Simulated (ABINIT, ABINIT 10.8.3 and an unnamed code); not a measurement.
# TiO2 (Anatase): one GW calculation in two programs

Aim: repeat a many-body step on TiO2 (Anatase) in a second program.

Program: ABINIT 10.8.3 and the unnamed code. Level of theory: PBE and many-body steps on it, plane waves. Results are calculated unless marked as measured.

Report form: the programs' logs are mostly left out.

### 1. Starting point

Symmetry: I4_1/amd, No. 141, tetragonal system. Conventional cell: a = 3.784 Å, b = 3.784 Å, c = 9.515 Å, α = 90.00°, β = 90.00°, γ = 90.00°. Ti has 6 O at 1.93 to 1.98 Å nearest. O has 3 Ti at 1.93 to 1.98 Å nearest. Farther neighbours and most contacts between anions are not listed.

The cell and positions come from the Crystallography Open Database and are kept as given unless a step says otherwise.

### 2. Empty states on the mesh, 4×4×4 mesh, 249 bands

This step: ABINIT 10.8.3; DFT, PBE, plane waves, norm-conserving pseudopotentials.

The sums over transitions need many empty states on a uniform mesh; this step solves for them.

run.abi reads:

```
acell 3*1.0 Angstrom
rprim 
  -1.892100000000 1.892100000000 4.757300000000
  1.892100000000 -1.892100000000 4.757300000000
  1.892100000000 1.892100000000 -4.757300000000
ntypat 2
znucl 22 8
natom 6
typat 1 1 2 2 2 2
xred 
  0.000000000000 0.000000000000 0.000000000000
  0.750000000000 0.250000000000 0.500000000000
  0.208100000000 0.208100000000 0.000000000000
  0.958100000000 0.458100000000 0.500000000000
  0.541900000000 0.041900000000 0.500000000000
  0.791900000000 0.791900000000 0.000000000000
pp_dirpath "pseudos"
pseudos "Ti.upf, O.upf"
ecut 38
ngkpt 4 4 4
nshiftk 1
shiftk 0 0 0
kptopt 1
chksymbreak 0
iscf -2
irdden 1
istwfk *1
nband 249
nbdbuf 22
tolwfr 1e-09
nstep 60
prtvol 0
indata_prefix "in"
outdata_prefix "out"
tmpdata_prefix "tmp"
```

Launch:

```bash
> OMP_NUM_THREADS=1 mpirun -n 4 abinit run.abi > log
```

On 4 MPI ranks of Arm Neoverse V1, shared host.

This step gave:

| Item | Value |
| --- | --- |
| gap | 2.189 eV |
| k of the valence top | 0.5, 0.5, 0 |
| k of the conduction bottom | 0, 0, 0 |
| least direct gap | 2.492 eV |
| k points computed | 13 |
| lowest point of the top converged band, above the valence top | 109.4788 eV |

On this mesh the gap is 2.189 eV.

The density comes from a self-consistent run that is not shown.

### 3. Screening, 4×4×4 mesh, 106 bands, screening to 141.5 eV

The RPA dielectric matrix is built and inverted for each q.

This step: RPA screening on PBE, plane waves, norm-conserving pseudopotentials.

Edit run.abi of step 2 so:

```diff
@@ -24,10 +24,11 @@
 chksymbreak 0
-iscf -2
-irdden 1
 istwfk *1
-nband 249
-nbdbuf 22
-tolwfr 1e-09
-nstep 60
-prtvol 0
+occopt 1
+irdwfk 1
+optdriver 3
+nband 106
+ecuteps 5.2
+inclvkb 2
+awtr 1
+symchi 1
 indata_prefix "in"
```

Numbers from this step:

```
ε∞ with local fields, on this mesh, along the program's q direction : 6.665
the same without local fields                                       : 7.037
plasma frequency                                                    : 31.17 eV
plane waves in the screening matrix                                 : 269
```

Local fields lower ε∞ by 5 %.

### 4. ABINIT, norm-conserving, Godby-Needs plasmon pole

The self-energy is evaluated for the states that the input lists, and the levels follow from it, in one-shot runs by the linearised quasiparticle equation.

This step: G0W0 on PBE, plane waves, norm-conserving pseudopotentials.

Edit run.abi of step 3 so:

```diff
@@ -27,8 +27,19 @@
 irdwfk 1
-optdriver 3
+optdriver 4
 nband 106
+gwcalctyp 0
+ecutsigx 38
+symsigma 1
+nkptgw 3
+kptgw 
+  0.5000000000 0.5000000000 0.0000000000
+  0.0000000000 0.0000000000 0.0000000000
+  -0.2500000000 -0.2500000000 0.2500000000
+bdgw 
+  23 26
+  23 26
+  23 26
 ecuteps 5.2
-inclvkb 2
-awtr 1
-symchi 1
+irdscr 1
+ppmodel 1
 indata_prefix "in"
```

Numbers from this step:

```
G0W0 gap on the points computed              : 3.714 eV
starting gap on the mesh                     : 2.189 eV
k of the valence top                         : 0.5, 0.5, 0
k of the conduction bottom                   : 0, 0, 0
Z at the valence top                         : 0.763
Z at the conduction bottom                   : 0.786
least direct G0W0 gap on the computed points : 4.057 eV
```

The gap on the mesh goes from 2.19 eV to 3.71 eV, a correction of +1.53 eV.

### 5. The unnamed code, norm-conserving, Godby-Needs plasmon pole

This step: unnamed code; G0W0 on PBE, plane waves, norm-conserving pseudopotentials.

G0W0 replaces the xc potential by the self-energy, built once from these orbitals. Only a window of levels is corrected, while the sums run over the empty bands that the input names.

input.yaml reads:

```yaml
crystal:
  lattice:
    - [-1.8921, 1.8921, 4.7573]
    - [1.8921, -1.8921, 4.7573]
    - [1.8921, 1.8921, -4.7573]
  atoms:
    - { symbol: Ti, position: [0.0, 0.0, 0.0] }
    - { symbol: Ti, position: [0.75, 0.25, 0.5] }
    - { symbol: O, position: [0.2081, 0.2081, 0.0] }
    - { symbol: O, position: [0.9581, 0.4581, 0.5] }
    - { symbol: O, position: [0.5419, 0.0419, 0.5] }
    - { symbol: O, position: [0.7919, 0.7919, 0.0] }
kpoints:
  mp_grid: { grid: [4, 4, 4] }
hamiltonian:
  xc: pbe
  pseudopotentials: { kind: nc, accuracy: standard }
scf:
  occupations: { method: fixed }
gw:
  n_empty_bands: 82
  ecut_chi: 141.5
  qp_bands: [v2, c2]
  qp_kpoints: [[0.5, 0.5, 0.0], [0.0, 0.0, 0.0], [-0.25, -0.25, 0.25]]
  screening: { model: godby_needs }
  pair_densities: pseudo
  plasmon_pole_fit_frequency: 31.169
basis:
  ecutwfc: 1034.03
```

Launch:

```bash
> dft run input.yaml --threads 4 --pin off --max-ram 14745MiB --backend cpu --events-out ev --progress --plain --runs-dir out
```

Run time: 41 s. Hardware: 4 threads; peak memory 0.71 GiB.

Numbers from this step:

```
G0W0 gap on the points computed : 3.727 eV
starting gap on the mesh        : 2.186 eV
Z at the valence top            : 0.7621
Z at the conduction bottom      : 0.7851
k of the valence top            : 0, 0, -0.5
k of the conduction bottom      : 0, 0, 0
gap by the linearised equation  : 3.745 eV
```

Against G0W0 in ABINIT (4×4×4 mesh, 106 bands, screening to 141.5 eV, Godby-Needs plasmon pole), the gap moves by +0.013 eV.

### 6. The unnamed code, PAW, contour deformation

This step: G0W0 on PBE, plane waves, PAW.

Edit input.yaml of step 5 so:

```diff
@@ -16,3 +16,2 @@
   xc: pbe
-  pseudopotentials: { kind: nc, accuracy: standard }
 scf:
@@ -24,6 +23,2 @@
   qp_kpoints: [[0.5, 0.5, 0.0], [0.0, 0.0, 0.0], [-0.25, -0.25, 0.25]]
-  screening: { model: godby_needs }
-  pair_densities: pseudo
-  plasmon_pole_fit_frequency: 31.169
-basis:
-  ecutwfc: 1034.03
+  screening: { model: contour_deformation }
```

Run time: 25 s. Hardware: 4 threads; peak memory 0.47 GiB; 87 s of CPU time.

This step gave:

```yaml
g0w0_gap_on_the_points_computed: 3.673 eV
starting_gap_on_the_mesh: 2.164 eV
z_at_the_valence_top: 0.7077
z_at_the_conduction_bottom: 0.7287
k_of_the_valence_top: 0, 0, -0.5
k_of_the_conduction_bottom: 0, 0, 0
gap_by_the_linearised_equation: 3.732 eV
```

Against G0W0 in ABINIT (4×4×4 mesh, 106 bands, screening to 141.5 eV, Godby-Needs plasmon pole), the gap moves by −0.041 eV.

### 7. The runs together

Times are wall times on the hardware named with each run, good to a factor of about two.

```tsv
run	mesh	bands	screening cutoff (eV)	DFT gap (eV)	gap on the mesh (eV)	direct (eV)	ε∞ used	time
ABINIT, norm-conserving, Godby-Needs plasmon pole	4×4×4	106	141.5	2.189	3.714	4.057	6.67	-
unnamed code, norm-conserving, Godby-Needs plasmon pole	4×4×4	106	141.5	2.186	3.727	-	6.45	41 s
unnamed code, PAW, contour deformation	4×4×4	106	141.5	2.164	3.673	-	6.53	25 s
```

### 8. Results

| Quantity | Value |
| --- | --- |
| ABINIT, norm-conserving, Godby-Needs plasmon pole | 3.714 eV |
| unnamed code, norm-conserving, Godby-Needs plasmon pole | 3.727 eV |
| unnamed code, PAW, contour deformation | 3.673 eV |
| known limits | not at the basis limit |

What this shows: unnamed code, norm-conserving, Godby-Needs plasmon pole lies +0.013 eV from ABINIT, norm-conserving, Godby-Needs plasmon pole; the starts differ by −0.003 eV and the shifts by +0.016 eV. The unnamed code solves the quasiparticle equation for its root while ABINIT linearises it; linearised, the unnamed code gives 3.745 eV, +0.031 eV from ABINIT. The unnamed code, PAW, contour deformation lies −0.041 eV from ABINIT, norm-conserving, Godby-Needs plasmon pole; the starts differ by −0.025 eV and the shifts by −0.016 eV. The unnamed code solves the quasiparticle equation for its root while ABINIT linearises it; linearised, the unnamed code gives 3.732 eV, +0.018 eV from ABINIT. Rows with PAW differ in potentials and in the treatment of core-valence exchange; only pairs with norm-conserving files and the same frequency model test the programs themselves. The unnamed code builds its density on the GW mesh itself and its time holds the whole chain; ABINIT read a density from a denser mesh. Bands and cutoff are finite, so the gap is not at the basis limit. The miss can reach some tenths of an eV and take either sign; the mesh is an error of its own. In the G0W0 runs levels were corrected at 3 k points alone, so a gap called «on the mesh» is the least over those, and an edge elsewhere would be missed.

[Paths, hosts, dates, memory and timing lines, banners, echoed tables and standing remarks are left out of the program output.]

[Logs are printed without paths, hosts, clocks, repeated set-up lines and the standing remarks that a program may print on its own settings, such as how far it seeks lower states.]

[Runs of the session that timed out or met a known fault of the program may be left out.]

[Hosts, paths, dates, database ids (printed as entryN), source tags and the programs' standing remarks are cut or masked in the printed files.]

[G0W0 gaps are taken among the corrected bands and points alone; a level outside them can change the order at an edge.]

[Where the unnamed code stands beside ABINIT at settings called matched, ABINIT's density can come from a denser mesh and the files from another edition; pairs whose starting gaps differed by over 0.03 eV were left out, so agreement reads better than it is.]
